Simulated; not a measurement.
# Magnetic state of CrSbO4 from several starts, part 2 of 2

Does CrSbO4 prefer parallel or opposed moments?

Plane-wave spin-polarised DFT; first run at LDA with U = 3.5 eV on Cr d; each input names its own settings.

So far, largest site moment (μB): step 2 (run 1 (ferro +)) 2.49; step 3 (order 2, typed as antiferro q=(0,0,1/2) +−) 2.45; step 4 (start 3: antiferro q=(1/2,1/2,1/2) +−) 2.49.

### Step 5. Run 4 (antiferro q=(0,1/2,0) +−)

Level of this step: LDA with U = 3.5 eV on Cr d; plane-wave spin-polarised DFT, collinear, default PAW files, self-consistent single point.

A self-consistent run from these starting moments shows which magnetic state they lead to.

The shells start from the occupation matrices of the lowest run so far, in the hope that the orders share one orbital state.

This order needs a doubled cell of 12 atoms.

This run holds the same structure in another cell (a 11.190 → 5.595 Å, b 9.682 → 11.190 Å, c 3.967 → 5.595 Å, α 90.0 → 138.5°, β 69.2 → 138.5°, γ 30.1 → 60.2°).

Contents of input.yaml:

```yaml
crystal:
  lattice:
    - [-1.9835584961, 1.9835584961, 4.8412400884]
    - [3.9671169922, -3.9671169922, 9.6824801768]
    - [1.9835584961, 1.9835584961, -4.8412400884]
  atoms:
    - { symbol: Cr, position: [0.25, 0.375, 0.5], spin: 3.0 }
    - { symbol: Cr, position: [0.25, 0.875, 0.5], spin: -3.0 }
    - { symbol: Sb, position: [0.5, 0.25, 0.0] }
    - { symbol: Sb, position: [0.5, 0.75, 0.0] }
    - { symbol: O, position: [0.0417605, 0.27088025, 0.5] }
    - { symbol: O, position: [0.0417605, 0.77088025, 0.5] }
    - { symbol: O, position: [0.7046895, 0.35234475, 0.0] }
    - { symbol: O, position: [0.7046895, 0.85234475, 0.0] }
    - { symbol: O, position: [0.4582395, 0.47911975, 0.5] }
    - { symbol: O, position: [0.4582395, 0.97911975, 0.5] }
    - { symbol: O, position: [0.2953105, 0.14765525, 0.0] }
    - { symbol: O, position: [0.2953105, 0.64765525, 0.0] }
magnetization:
  spin_polarized: true
kpoints:
  mp_grid: { grid: [8, 4, 8] }
hamiltonian:
  xc: lda
  hubbard:
    occupation_matrices:
      a0_more:
        matrix:
          - [0.3323, 0.0, 0.0, 0.0, 0.0]
          - [0.0, 0.9777, 0.0, 0.0, 0.0]
          - [0.0, 0.0, 0.9777, 0.0, 0.0]
          - [0.0, 0.0, 0.0, 0.3317, 0.0]
          - [0.0, 0.0, 0.0, 0.0, 0.9844]
      a0_less:
        matrix:
          - [0.2174, 0.0, 0.0, 0.0, 0.0]
          - [0.0, 0.0782, 0.0, 0.0, 0.0]
          - [0.0, 0.0, 0.0782, 0.0, 0.0]
          - [0.0, 0.0, 0.0, 0.2033, 0.0]
          - [0.0, 0.0, 0.0, 0.0, 0.0946]
    sites:
      - { site: 0, l: d, u_eff: 3.5, starting_ns: [{ spin: up, occupation_matrix: a0_more }, { spin: down, occupation_matrix: a0_less }] }
      - { site: 1, l: d, u_eff: 3.5, starting_ns: [{ spin: up, occupation_matrix: a0_less }, { spin: down, occupation_matrix: a0_more }] }
    projectors: ortho-atomic
scf:
  occupations: { method: fermi_dirac, width: 0.1 }
  lower_state_search: "off"
checkpoint:
  write: ground.run
  compress: false
  write_wavefunctions: false
  write_every: 100000
```

Started as:

```sh
dft run input.yaml --threads 4 --pin off --max-ram 8192MiB --backend cpu --events-out ev --progress --plain --runs-dir out
```

Numbers of over 12 decimals in the logs are rounded to 6 here.

What it wrote:

```text
[...]
Crystal: 12 atoms, lattice volume = 152.383 Å³
Basis set: ecut = 420 eV, 2991 PW (Γ)
Bands: 68, of which v1, the nominal top of the filled ones, is band 53 counted from 1 (52 counted from 0)
Symmetry: 2 space group operations
[...]
k-points: 78 of 256 (time reversal used)
[...]
Starting moments: Σ|m| = 6 μB on 2 of 12 sites
[...]
Free energy (F): -23753.603406 eV
[...]
Internal energy: -23753.602954 eV  (E = F + TS)
E sigma→0 (E₀):  -23753.603180 eV
Entropy (-TS):   -0.000452 eV (-0.038 meV/atom)
Fermi energy:    8.330922 eV
[...]
--- Specified on-site occupations, and those of the state reported ---
  electrons in the specified blocks: 8.5510 specified, 8.5527 found
[...]
Occupation matrices written to <dir>
[key lines of the parts left out:]
SCF converged after 13 iterations
Magnetization: 0.0000 μB (53.0000 up, 53.0000 down)
```

Wall time 69 s (4 threads of Arm Neoverse V1, shared host); peak memory 1.5 GiB.

The run ends antiferromagnetic, with moments up to 2.47 μB, 1.40 meV an atom above the first run in free energy.

### Step 6. Run 5 (ferro +)

The same order again, its shells started from the orbital state of the lowest run.

Contents of input.yaml:

```yaml
crystal:
  lattice:
    - [-1.9835584961, 1.9835584961, 4.8412400884]
    - [1.9835584961, -1.9835584961, 4.8412400884]
    - [1.9835584961, 1.9835584961, -4.8412400884]
  atoms:
    - { symbol: Cr, position: [0.25, 0.75, 0.5], spin: 3.0 }
    - { symbol: Sb, position: [0.5, 0.5, 0.0] }
    - { symbol: O, position: [0.0417605, 0.5417605, 0.5] }
    - { symbol: O, position: [0.7046895, 0.7046895, 0.0] }
    - { symbol: O, position: [0.4582395, 0.9582395, 0.5] }
    - { symbol: O, position: [0.2953105, 0.2953105, 0.0] }
magnetization:
  spin_polarized: true
kpoints:
  mp_grid: { grid: [8, 8, 8] }
hamiltonian:
  xc: lda
  hubbard:
    occupation_matrices:
      a0_more:
        matrix:
          - [0.3323, 0.0, 0.0, 0.0, 0.0]
          - [0.0, 0.9777, 0.0, 0.0, 0.0]
          - [0.0, 0.0, 0.9777, 0.0, 0.0]
          - [0.0, 0.0, 0.0, 0.3317, 0.0]
          - [0.0, 0.0, 0.0, 0.0, 0.9844]
      a0_less:
        matrix:
          - [0.2174, 0.0, 0.0, 0.0, 0.0]
          - [0.0, 0.0782, 0.0, 0.0, 0.0]
          - [0.0, 0.0, 0.0782, 0.0, 0.0]
          - [0.0, 0.0, 0.0, 0.2033, 0.0]
          - [0.0, 0.0, 0.0, 0.0, 0.0946]
    sites:
      - { site: 0, l: d, u_eff: 3.5, starting_ns: [{ spin: up, occupation_matrix: a0_more }, { spin: down, occupation_matrix: a0_less }] }
    projectors: ortho-atomic
scf:
  occupations: { method: fermi_dirac, width: 0.1 }
  lower_state_search: "off"
checkpoint:
  write: ground.run
  compress: false
  write_wavefunctions: false
  write_every: 100000
```

What it wrote:

```text
[...]
Crystal: 6 atoms, lattice volume = 76.192 Å³
Basis set: ecut = 420 eV, 1493 PW (Γ)
Bands: 34, of which v1, the nominal top of the filled ones, is band 27 counted from 1 (26 counted from 0)
Symmetry: 8 space group operations
[...]
k-points: 59 of 512 (time reversal used)
[...]
Starting moments: Σ|m| = 3 μB on 1 of 6 sites
[...]
Free energy (F): -11876.810088 eV
[...]
Internal energy: -11876.809529 eV  (E = F + TS)
E sigma→0 (E₀):  -11876.809809 eV
Entropy (-TS):   -0.000559 eV (-0.093 meV/atom)
Fermi energy:    8.292875 eV
[...]
--- Specified on-site occupations, and those of the state reported ---
  electrons in the specified blocks: 4.2755 specified, 4.2757 found
[...]
Occupation matrices written to <dir>
[key lines of the parts left out:]
SCF converged after 14 iterations
Magnetization: 3.0000 μB (28.0000 up, 25.0000 down)
```

Elapsed: 16 s, on 4 threads; peak memory 0.56 GiB.

The run ends ferromagnetic, with moments up to 2.49 μB.

It ends on the same state as the earlier run of this order.

### Step 7. Run 6 (antiferro q=(0,0,1/2) +−)

The same order again, its shells started from the orbital state of the lowest run.

Changes to input.yaml since step 6:

```diff
@@ -4,10 +4,16 @@
     - [1.9835584961, -1.9835584961, 4.8412400884]
-    - [1.9835584961, 1.9835584961, -4.8412400884]
+    - [3.9671169922, 3.9671169922, -9.6824801768]
   atoms:
-    - { symbol: Cr, position: [0.25, 0.75, 0.5], spin: 3.0 }
+    - { symbol: Cr, position: [0.25, 0.75, 0.25], spin: 3.0 }
+    - { symbol: Cr, position: [0.25, 0.75, 0.75], spin: -3.0 }
     - { symbol: Sb, position: [0.5, 0.5, 0.0] }
-    - { symbol: O, position: [0.0417605, 0.5417605, 0.5] }
+    - { symbol: Sb, position: [0.5, 0.5, 0.5] }
+    - { symbol: O, position: [0.0417605, 0.5417605, 0.25] }
+    - { symbol: O, position: [0.0417605, 0.5417605, 0.75] }
     - { symbol: O, position: [0.7046895, 0.7046895, 0.0] }
-    - { symbol: O, position: [0.4582395, 0.9582395, 0.5] }
+    - { symbol: O, position: [0.7046895, 0.7046895, 0.5] }
+    - { symbol: O, position: [0.4582395, 0.9582395, 0.25] }
+    - { symbol: O, position: [0.4582395, 0.9582395, 0.75] }
     - { symbol: O, position: [0.2953105, 0.2953105, 0.0] }
+    - { symbol: O, position: [0.2953105, 0.2953105, 0.5] }
 magnetization:
@@ -15,3 +21,3 @@
 kpoints:
-  mp_grid: { grid: [8, 8, 8] }
+  mp_grid: { grid: [8, 8, 4] }
 hamiltonian:
@@ -36,2 +42,3 @@
       - { site: 0, l: d, u_eff: 3.5, starting_ns: [{ spin: up, occupation_matrix: a0_more }, { spin: down, occupation_matrix: a0_less }] }
+      - { site: 1, l: d, u_eff: 3.5, starting_ns: [{ spin: up, occupation_matrix: a0_less }, { spin: down, occupation_matrix: a0_more }] }
     projectors: ortho-atomic
```

What it wrote:

```text
[...]
Crystal: 12 atoms, lattice volume = 152.383 Å³
Basis set: ecut = 420 eV, 2971 PW (Γ)
Bands: 68, of which v1, the nominal top of the filled ones, is band 53 counted from 1 (52 counted from 0)
Symmetry: 4 space group operations
[...]
k-points: 55 of 256 (time reversal used)
[...]
Starting moments: Σ|m| = 6 μB on 2 of 12 sites
[...]
Free energy (F): -23753.582651 eV
[...]
Internal energy: -23753.582423 eV  (E = F + TS)
E sigma→0 (E₀):  -23753.582537 eV
Entropy (-TS):   -0.000228 eV (-0.019 meV/atom)
Fermi energy:    8.306209 eV
[...]
--- Specified on-site occupations, and those of the state reported ---
  electrons in the specified blocks: 8.5510 specified, 8.5538 found
[...]
Occupation matrices written to <dir>
[key lines of the parts left out:]
SCF converged after 14 iterations
Magnetization: -0.0000 μB (53.0000 up, 53.0000 down)
```

It took 46 s on 4 threads; peak memory 1.2 GiB; 2.9 min of CPU time.

The run ends antiferromagnetic, with moments up to 2.45 μB, 3.13 meV an atom above the first run in free energy.

It ends on the same state as the earlier run of this order.

### Step 8. The states side by side

Lowest of the starts tried; no proof of the ground state. Ranking, by row:

```csv
typed order,final state,order kept,energy over the lowest (meV an atom),energy (meV a magnetic atom),largest moment (μB),net moment (μB a cell),atoms
"antiferro q=(1/2,1/2,1/2) +-",antiferromagnetic,yes,0,0,2.493,0,12
ferro +,ferromagnetic,yes,0.021,0.128,2.494,3,6
"antiferro q=(0,1/2,0) +-",antiferromagnetic,yes,1.419,8.513,2.473,0,12
"antiferro q=(0,0,1/2) +-",antiferromagnetic,yes,3.148,18.89,2.453,0,12
```

### Step 9. Do the couplings give these energies?

Couplings from a run on the lowest state (constrained moments), the nearest shells, then any above a tenth of the largest J:

```csv
pair,distance (Å),mean J (meV),range within the shell (meV)
Cr–Cr,3.97,2.29,0
Cr–Cr,5.60,-0.0395,0
Cr–Cr,5.61,-0.104,0
Cr–Cr,7.92,0.0157,0
Cr–Cr,7.93,-0.118,0
Cr–Cr,8.87,0.0014,0
Cr–Cr,9.68,-6.4e-4,0
Cr–Cr,9.71,-4.2e-4,0
```

With E = −Σ J e·e over ordered pairs, summed pair by pair out to 11.22 Å, the orders cost (meV a magnetic atom):

```csv
typed order,self-consistent,from the couplings
"antiferro q=(1/2,1/2,1/2) +-",0.0,0.0
ferro +,0.1,0.1
"antiferro q=(0,1/2,0) +-",8.5,8.4
"antiferro q=(0,0,1/2) +-",18.9,18.4
```

### Step 10. Summary of results

| Item | Value |
| --- | --- |
| lowest state found | antiferromagnetic (typed antiferro q=(1/2,1/2,1/2) +−) |
| largest site moment in that state | 2.49 μB |
| net moment a cell in that state | 0 μB |
| next state | ferromagnetic, 0.128 meV a magnetic atom higher |

In words: Of the runs that finished, the antiferromagnetic state from the start «antiferro q=(1/2,1/2,1/2) +−» lies lowest, with moments up to 2.49 μB, 0.13 meV a magnetic atom below the next, a ferromagnetic state. The two lowest states lie so close that the mesh, the functional or spin–orbit coupling could swap them. The moments on Cr change by no more than 2 % between the orders, so they keep their size. The couplings rank the orders as the self-consistent runs do; the largest miss is 0.493 meV, on an order at 18.9 meV. These are free energies at a smearing of 0.1 eV; extrapolated to zero width the step to the next state is 0.171 meV a magnetic atom.

What this leaves open: Only 4 distinct collinear end states were compared; further patterns, canted and longer-period orders are not in the ranking. The cell is a computed entry of a database, at its computed volume; whether it is the phase that this substance takes at low temperature was not checked, so the results belong to this structure alone. The program's own search for lower states was off in the run that this rests on.

[Logs and program files are shortened in this print: banners, set-up blocks, solver, clock and traceback lines can be left out without a mark of their own.]

[Logs are printed without paths, hosts, clocks, repeated set-up lines and the standing remarks that a program may print on its own settings, such as how far it seeks lower states.]

[Hosts, paths, dates, database ids (printed as entryN), source tags and the programs' standing remarks are cut or masked in the printed files.]

[Where a cell is said to come from a database of computed structures, the database is the Materials Project.]
